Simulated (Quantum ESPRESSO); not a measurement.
# GdP: a ladder in the form of the Hubbard term

How much do the magnetic results of GdP hang on the form of the Hubbard term?

Main program and level: Quantum ESPRESSO 7.5; PBE with U = 7.5 eV on Gd f (atomic projectors); plane waves with SSSP 1.3 efficiency PBE potentials, no spin-orbit coupling (settings of the first rung).

Most raw output is cut from this account.

## 1. The structure

Symmetry: Fm-3m, No. 225, cubic system. The conventional cell has a = 5.740 Å, b = 5.740 Å, c = 5.740 Å, α = 90.00°, β = 90.00°, γ = 90.00°. Gd has 6 P at 2.87 Å nearest. Nearest to P lie 6 Gd at 2.87 Å. Farther neighbours are not listed.

The cell comes from Materials Project 2023-11-01, a database of computed structures, and need not be the stable phase.

## 2. Rung 1, start ferro +

Contents of pw.in:

```
&CONTROL
  calculation = 'scf'
  prefix = 'pwscf'
  outdir = './tmp'
  pseudo_dir = './pseudo'
  disk_io = 'nowf'
/
&SYSTEM
  ibrav = 0
  celldm(1) = 8
  nat = 2
  ntyp = 2
  ecutwfc = 50
  ecutrho = 400
  nbnd = 22
  occupations = 'smearing'
  smearing = 'fd'
  degauss = 0.00734986
  nspin = 2
  starting_magnetization(1) = 0.3889
  starting_magnetization(2) = 0
/
&ELECTRONS
  conv_thr = 2d-06
  electron_maxstep = 150
  mixing_beta = 0.3
  mixing_ndim = 4
/
ATOMIC_SPECIES
Gd    157.2500 Gd.paw.z_18.atompaw.wentzcovitch.v1.2.upf
P      30.9738 P.pbe-n-rrkjus_psl.1.0.0.UPF
CELL_PARAMETERS alat
   0.0000000000000    0.6779244883776    0.6779244883776
   0.6779244883776    0.0000000000000    0.6779244883776
   0.6779244883776    0.6779244883776    0.0000000000000
ATOMIC_POSITIONS crystal
Gd      0.0000000000    0.0000000000    0.0000000000
P       0.5000000000    0.5000000000    0.5000000000
K_POINTS automatic
8 8 8 0 0 0
HUBBARD {atomic}
U Gd-4f 7.5000
```

Started as:

```sh
$ OMP_NUM_THREADS=1 mpirun -n 2 pw.x -nk 2 -in pw.in > pw.out
```

Run time: 17 s. Hardware: 2 MPI ranks of AMD EPYC 9B45 (Zen 5), shared host; peak memory 0.59 GiB.

Spin moment in the atom's sphere by atom:

```
atom  spin moment in the atom's sphere (μB)
 Gd1                                   7.02
  P2                                  -0.11
```

Numbers from this step:

- magnetization: 7.004 μB
- final state: ferromagnetic

## 3. Rung 1, start antiferro q=(0,0,1/2) +-

The wavevector q is in fractions of the reciprocal vectors of the crystal's primitive cell, as the cells of these inputs are built from it; moments change sign between cells as cos(2π q·R).

Contents of pw.in:

```
&CONTROL
  calculation = 'scf'
  prefix = 'pwscf'
  outdir = './tmp'
  pseudo_dir = './pseudo'
  disk_io = 'nowf'
/
&SYSTEM
  ibrav = 0
  celldm(1) = 8
  nat = 4
  ntyp = 3
  ecutwfc = 50
  ecutrho = 400
  nbnd = 32
  occupations = 'smearing'
  smearing = 'fd'
  degauss = 0.00734986
  nspin = 2
  starting_magnetization(1) = 0.3889
  starting_magnetization(2) = -0.3889
  starting_magnetization(3) = 0
/
&ELECTRONS
  conv_thr = 4d-06
  electron_maxstep = 150
  mixing_beta = 0.3
  mixing_ndim = 4
/
ATOMIC_SPECIES
Gd1   157.2500 Gd.paw.z_18.atompaw.wentzcovitch.v1.2.upf
Gd2   157.2500 Gd.paw.z_18.atompaw.wentzcovitch.v1.2.upf
P      30.9738 P.pbe-n-rrkjus_psl.1.0.0.UPF
CELL_PARAMETERS alat
   0.0000000000000    0.6779244883776    0.6779244883776
   0.6779244883776    0.0000000000000    0.6779244883776
   1.3558489767552    1.3558489767552    0.0000000000000
ATOMIC_POSITIONS crystal
Gd1     0.0000000000    0.0000000000    0.0000000000
Gd2     0.0000000000    0.0000000000    0.5000000000
P       0.5000000000    0.5000000000    0.2500000000
P       0.5000000000    0.5000000000    0.7500000000
K_POINTS automatic
8 8 4 0 0 0
HUBBARD {atomic}
U Gd1-4f 7.5000
U Gd2-4f 7.5000
```

Wall time 68 s (2 MPI ranks); peak memory 1 GiB; 2.3 min of CPU time.

Spin moment in the atom's sphere by atom:

| atom | spin moment in the atom's sphere (μB) |
| --- | --- |
| Gd1 | 7.04 |
| Gd2 | -7.04 |
| P3 | 0.00 |
| P4 | 0.00 |

This step gave:

```yaml
magnetization: 0 μB
final_state: antiferromagnetic
```

## 4. Rung 2, start ferro +

Contents of pw.in:

```
&CONTROL
  calculation = 'scf'
  prefix = 'pwscf'
  outdir = './tmp'
  pseudo_dir = './pseudo'
  disk_io = 'nowf'
/
&SYSTEM
  ibrav = 0
  celldm(1) = 8
  nat = 2
  ntyp = 2
  ecutwfc = 50
  ecutrho = 400
  nbnd = 22
  occupations = 'smearing'
  smearing = 'fd'
  degauss = 0.00734986
  nspin = 2
  starting_magnetization(1) = 0.3889
  starting_magnetization(2) = 0
/
&ELECTRONS
  conv_thr = 2d-06
  electron_maxstep = 150
  mixing_beta = 0.3
  mixing_ndim = 4
/
ATOMIC_SPECIES
Gd    157.2500 Gd.paw.z_18.atompaw.wentzcovitch.v1.2.upf
P      30.9738 P.pbe-n-rrkjus_psl.1.0.0.UPF
CELL_PARAMETERS alat
   0.0000000000000    0.6779244883776    0.6779244883776
   0.6779244883776    0.0000000000000    0.6779244883776
   0.6779244883776    0.6779244883776    0.0000000000000
ATOMIC_POSITIONS crystal
Gd      0.0000000000    0.0000000000    0.0000000000
P       0.5000000000    0.5000000000    0.5000000000
K_POINTS automatic
8 8 8 0 0 0
HUBBARD {norm-atomic}
U Gd-4f 7.5000
```

The job ended after 17 s (2 MPI ranks; peak memory 0.58 GiB; 34 s of CPU time).

Read from the output:

```
magnetization  : 7.004 μB
final state    : ferromagnetic
largest moment : 7.017 μB
```

## 5. Rung 2, start antiferro q=(0,0,1/2) +-

Contents of pw.in:

```
&CONTROL
  calculation = 'scf'
  prefix = 'pwscf'
  outdir = './tmp'
  pseudo_dir = './pseudo'
  disk_io = 'nowf'
/
&SYSTEM
  ibrav = 0
  celldm(1) = 8
  nat = 4
  ntyp = 3
  ecutwfc = 50
  ecutrho = 400
  nbnd = 32
  occupations = 'smearing'
  smearing = 'fd'
  degauss = 0.00734986
  nspin = 2
  starting_magnetization(1) = 0.3889
  starting_magnetization(2) = -0.3889
  starting_magnetization(3) = 0
/
&ELECTRONS
  conv_thr = 4d-06
  electron_maxstep = 150
  mixing_beta = 0.3
  mixing_ndim = 4
/
ATOMIC_SPECIES
Gd1   157.2500 Gd.paw.z_18.atompaw.wentzcovitch.v1.2.upf
Gd2   157.2500 Gd.paw.z_18.atompaw.wentzcovitch.v1.2.upf
P      30.9738 P.pbe-n-rrkjus_psl.1.0.0.UPF
CELL_PARAMETERS alat
   0.0000000000000    0.6779244883776    0.6779244883776
   0.6779244883776    0.0000000000000    0.6779244883776
   1.3558489767552    1.3558489767552    0.0000000000000
ATOMIC_POSITIONS crystal
Gd1     0.0000000000    0.0000000000    0.0000000000
Gd2     0.0000000000    0.0000000000    0.5000000000
P       0.5000000000    0.5000000000    0.2500000000
P       0.5000000000    0.5000000000    0.7500000000
K_POINTS automatic
8 8 4 0 0 0
HUBBARD {norm-atomic}
U Gd1-4f 7.5000
U Gd2-4f 7.5000
```

Wall time 68 s (2 MPI ranks); peak memory 1.2 GiB.

Numbers from this step:

```
magnetization  : 0 μB
final state    : antiferromagnetic
largest moment : 7.039 μB
```

## 6. Rung 3, start ferro +

Contents of pw.in:

```
&CONTROL
  calculation = 'scf'
  prefix = 'pwscf'
  outdir = './tmp'
  pseudo_dir = './pseudo'
  disk_io = 'nowf'
/
&SYSTEM
  ibrav = 0
  celldm(1) = 8
  nat = 2
  ntyp = 2
  ecutwfc = 50
  ecutrho = 400
  nbnd = 22
  occupations = 'smearing'
  smearing = 'fd'
  degauss = 0.00734986
  nspin = 2
  starting_magnetization(1) = 0.3889
  starting_magnetization(2) = 0
/
&ELECTRONS
  conv_thr = 2d-06
  electron_maxstep = 150
  mixing_beta = 0.3
  mixing_ndim = 4
/
ATOMIC_SPECIES
Gd    157.2500 Gd.paw.z_18.atompaw.wentzcovitch.v1.2.upf
P      30.9738 P.pbe-n-rrkjus_psl.1.0.0.UPF
CELL_PARAMETERS alat
   0.0000000000000    0.6779244883776    0.6779244883776
   0.6779244883776    0.0000000000000    0.6779244883776
   0.6779244883776    0.6779244883776    0.0000000000000
ATOMIC_POSITIONS crystal
Gd      0.0000000000    0.0000000000    0.0000000000
P       0.5000000000    0.5000000000    0.5000000000
K_POINTS automatic
8 8 8 0 0 0
HUBBARD {ortho-atomic}
U Gd-4f 7.5000
```

It took 17 s on 2 MPI ranks; peak memory 0.59 GiB.

This step gave:

| Item | Value |
| --- | --- |
| magnetization | 7.007 μB |
| final state | ferromagnetic |
| largest moment | 7.011 μB |

## 7. Rung 3, start antiferro q=(0,0,1/2) +-

Contents of pw.in:

```
&CONTROL
  calculation = 'scf'
  prefix = 'pwscf'
  outdir = './tmp'
  pseudo_dir = './pseudo'
  disk_io = 'nowf'
/
&SYSTEM
  ibrav = 0
  celldm(1) = 8
  nat = 4
  ntyp = 3
  ecutwfc = 50
  ecutrho = 400
  nbnd = 32
  occupations = 'smearing'
  smearing = 'fd'
  degauss = 0.00734986
  nspin = 2
  starting_magnetization(1) = 0.3889
  starting_magnetization(2) = -0.3889
  starting_magnetization(3) = 0
/
&ELECTRONS
  conv_thr = 4d-06
  electron_maxstep = 150
  mixing_beta = 0.3
  mixing_ndim = 4
/
ATOMIC_SPECIES
Gd1   157.2500 Gd.paw.z_18.atompaw.wentzcovitch.v1.2.upf
Gd2   157.2500 Gd.paw.z_18.atompaw.wentzcovitch.v1.2.upf
P      30.9738 P.pbe-n-rrkjus_psl.1.0.0.UPF
CELL_PARAMETERS alat
   0.0000000000000    0.6779244883776    0.6779244883776
   0.6779244883776    0.0000000000000    0.6779244883776
   1.3558489767552    1.3558489767552    0.0000000000000
ATOMIC_POSITIONS crystal
Gd1     0.0000000000    0.0000000000    0.0000000000
Gd2     0.0000000000    0.0000000000    0.5000000000
P       0.5000000000    0.5000000000    0.2500000000
P       0.5000000000    0.5000000000    0.7500000000
K_POINTS automatic
8 8 4 0 0 0
HUBBARD {ortho-atomic}
U Gd1-4f 7.5000
U Gd2-4f 7.5000
```

Wall time 68 s (2 MPI ranks); peak memory 1.2 GiB; 2.3 min of CPU time.

Numbers from this step:

```yaml
magnetization: 0 μB
final_state: antiferromagnetic
largest_moment: 7.035 μB
```

## 8. Rung 4, start ferro +

Contents of pw.in:

```
&CONTROL
  calculation = 'scf'
  prefix = 'pwscf'
  outdir = './tmp'
  pseudo_dir = './pseudo'
  disk_io = 'nowf'
/
&SYSTEM
  ibrav = 0
  celldm(1) = 8
  nat = 2
  ntyp = 2
  ecutwfc = 50
  ecutrho = 400
  nbnd = 22
  occupations = 'smearing'
  smearing = 'fd'
  degauss = 0.00734986
  nspin = 2
  starting_magnetization(1) = 0.3889
  starting_magnetization(2) = 0
/
&ELECTRONS
  conv_thr = 2d-06
  electron_maxstep = 150
  mixing_beta = 0.3
  mixing_ndim = 4
/
ATOMIC_SPECIES
Gd    157.2500 Gd.paw.z_18.atompaw.wentzcovitch.v1.2.upf
P      30.9738 P.pbe-n-rrkjus_psl.1.0.0.UPF
CELL_PARAMETERS alat
   0.0000000000000    0.6779244883776    0.6779244883776
   0.6779244883776    0.0000000000000    0.6779244883776
   0.6779244883776    0.6779244883776    0.0000000000000
ATOMIC_POSITIONS crystal
Gd      0.0000000000    0.0000000000    0.0000000000
P       0.5000000000    0.5000000000    0.5000000000
K_POINTS automatic
8 8 8 0 0 0
HUBBARD {atomic}
U Gd-4f 8.2000
J0 Gd-4f 0.7000
```

It took 17 s on 2 MPI ranks; peak memory 0.59 GiB; 33 s of CPU time.

Read from the output:

```yaml
magnetization: 7.006 μB
final_state: ferromagnetic
largest_moment: 7.019 μB
```

## 9. Rung 4, start antiferro q=(0,0,1/2) +-

Contents of pw.in:

```
&CONTROL
  calculation = 'scf'
  prefix = 'pwscf'
  outdir = './tmp'
  pseudo_dir = './pseudo'
  disk_io = 'nowf'
/
&SYSTEM
  ibrav = 0
  celldm(1) = 8
  nat = 4
  ntyp = 3
  ecutwfc = 50
  ecutrho = 400
  nbnd = 32
  occupations = 'smearing'
  smearing = 'fd'
  degauss = 0.00734986
  nspin = 2
  starting_magnetization(1) = 0.3889
  starting_magnetization(2) = -0.3889
  starting_magnetization(3) = 0
/
&ELECTRONS
  conv_thr = 4d-06
  electron_maxstep = 150
  mixing_beta = 0.3
  mixing_ndim = 4
/
ATOMIC_SPECIES
Gd1   157.2500 Gd.paw.z_18.atompaw.wentzcovitch.v1.2.upf
Gd2   157.2500 Gd.paw.z_18.atompaw.wentzcovitch.v1.2.upf
P      30.9738 P.pbe-n-rrkjus_psl.1.0.0.UPF
CELL_PARAMETERS alat
   0.0000000000000    0.6779244883776    0.6779244883776
   0.6779244883776    0.0000000000000    0.6779244883776
   1.3558489767552    1.3558489767552    0.0000000000000
ATOMIC_POSITIONS crystal
Gd1     0.0000000000    0.0000000000    0.0000000000
Gd2     0.0000000000    0.0000000000    0.5000000000
P       0.5000000000    0.5000000000    0.2500000000
P       0.5000000000    0.5000000000    0.7500000000
K_POINTS automatic
8 8 4 0 0 0
HUBBARD {atomic}
U Gd1-4f 8.2000
J0 Gd1-4f 0.7000
U Gd2-4f 8.2000
J0 Gd2-4f 0.7000
```

Wall time 74 s (2 MPI ranks); peak memory 1.2 GiB; 2.5 min of CPU time.

Read from the output:

```
magnetization  : 0 μB
final state    : antiferromagnetic
largest moment : 7.041 μB
```

## 10. Rung 5, start ferro +

Contents of pw.in:

```
&CONTROL
  calculation = 'scf'
  prefix = 'pwscf'
  outdir = './tmp'
  pseudo_dir = './pseudo'
  disk_io = 'nowf'
/
&SYSTEM
  ibrav = 0
  celldm(1) = 8
  nat = 2
  ntyp = 2
  ecutwfc = 50
  ecutrho = 400
  nbnd = 22
  occupations = 'smearing'
  smearing = 'fd'
  degauss = 0.00734986
  nspin = 2
  starting_magnetization(1) = 0.3889
  starting_magnetization(2) = 0
/
&ELECTRONS
  conv_thr = 2d-06
  electron_maxstep = 150
  mixing_beta = 0.3
  mixing_ndim = 4
/
ATOMIC_SPECIES
Gd    157.2500 Gd.paw.z_18.atompaw.wentzcovitch.v1.2.upf
P      30.9738 P.pbe-n-rrkjus_psl.1.0.0.UPF
CELL_PARAMETERS alat
   0.0000000000000    0.6779244883776    0.6779244883776
   0.6779244883776    0.0000000000000    0.6779244883776
   0.6779244883776    0.6779244883776    0.0000000000000
ATOMIC_POSITIONS crystal
Gd      0.0000000000    0.0000000000    0.0000000000
P       0.5000000000    0.5000000000    0.5000000000
K_POINTS automatic
8 8 8 0 0 0
HUBBARD {atomic}
U Gd-4f 8.2000
J Gd-4f 0.7000
```

Elapsed: 17 s, on 2 MPI ranks; peak memory 0.59 GiB; 33 s of CPU time.

This step gave:

| Property | Result |
| --- | --- |
| magnetization | 7.004 μB |
| final state | ferromagnetic |
| largest moment | 7.017 μB |

## 11. Rung 5, start antiferro q=(0,0,1/2) +-

Contents of pw.in:

```
&CONTROL
  calculation = 'scf'
  prefix = 'pwscf'
  outdir = './tmp'
  pseudo_dir = './pseudo'
  disk_io = 'nowf'
/
&SYSTEM
  ibrav = 0
  celldm(1) = 8
  nat = 4
  ntyp = 3
  ecutwfc = 50
  ecutrho = 400
  nbnd = 32
  occupations = 'smearing'
  smearing = 'fd'
  degauss = 0.00734986
  nspin = 2
  starting_magnetization(1) = 0.3889
  starting_magnetization(2) = -0.3889
  starting_magnetization(3) = 0
/
&ELECTRONS
  conv_thr = 4d-06
  electron_maxstep = 150
  mixing_beta = 0.3
  mixing_ndim = 4
/
ATOMIC_SPECIES
Gd1   157.2500 Gd.paw.z_18.atompaw.wentzcovitch.v1.2.upf
Gd2   157.2500 Gd.paw.z_18.atompaw.wentzcovitch.v1.2.upf
P      30.9738 P.pbe-n-rrkjus_psl.1.0.0.UPF
CELL_PARAMETERS alat
   0.0000000000000    0.6779244883776    0.6779244883776
   0.6779244883776    0.0000000000000    0.6779244883776
   1.3558489767552    1.3558489767552    0.0000000000000
ATOMIC_POSITIONS crystal
Gd1     0.0000000000    0.0000000000    0.0000000000
Gd2     0.0000000000    0.0000000000    0.5000000000
P       0.5000000000    0.5000000000    0.2500000000
P       0.5000000000    0.5000000000    0.7500000000
K_POINTS automatic
8 8 4 0 0 0
HUBBARD {atomic}
U Gd1-4f 8.2000
J Gd1-4f 0.7000
U Gd2-4f 8.2000
J Gd2-4f 0.7000
```

It took 67 s on 2 MPI ranks; peak memory 0.72 GiB; 2.2 min of CPU time.

This step gave:

* magnetization: 0 μB
* final state: antiferromagnetic
* largest moment: 7.040 μB

## 12. Side by side

Ladder, by row:

```csv
rung,U,state from the first start,state from the second start,second less first (meV a seeded atom),"moment, first (μB)","moment, second (μB)",CPU time (s)
1,Gd f U 7.5 Dudarev atomic,ferromagnetic,antiferromagnetic,-5.846,7.017,7.04,170.8
2,Gd f U 7.5 Dudarev norm-atomic,ferromagnetic,antiferromagnetic,-5.835,7.017,7.039,168.4
3,Gd f U 7.5 Dudarev ortho-atomic,ferromagnetic,antiferromagnetic,-6.837,7.011,7.035,169.3
4,Gd f U 8.2 J 0.7 with J0 atomic,ferromagnetic,antiferromagnetic,-6.857,7.019,7.041,180.6
5,Gd f U 8.2 J 0.7 Liechtenstein atomic,ferromagnetic,antiferromagnetic,-5.845,7.017,7.04,167.6
```

## 13. What came out

| Item | Value |
| --- | --- |
| range of the largest moment, first start | 7.01 to 7.02 μB; second start 7.03 to 7.04 μB |
| range of CPU time | 2.8 min to 3 min |
| range of the energy difference | -6.86 to -5.84 meV a seeded atom |

What this shows: At one U the projectors alone (rungs 1, 2 and 3) move the moment of the first start from 7.011 to 7.017 μB and the difference from -6.84 to -5.84 meV. The last rungs raise U by J and add J in two forms, which give 7.02 and 7.02 μB. The 4f shell is half filled, so the spin-only picture is fair. Energies are free energies at an electronic temperature of 1160 K, which lowers moments and differences where the moments are itinerant.

[Logs and program files are shortened in this print: banners, set-up blocks, solver, clock and traceback lines can be left out without a mark of their own.]

[Logs are printed without paths, hosts, clocks, repeated set-up lines and the standing remarks that a program may print on its own settings, such as how far it seeks lower states.]

[Hosts, paths, dates, database ids (printed as entryN), source tags and the programs' standing remarks are cut or masked in the printed files.]

[Where a cell is said to come from a database of computed structures, the database is the Materials Project.]
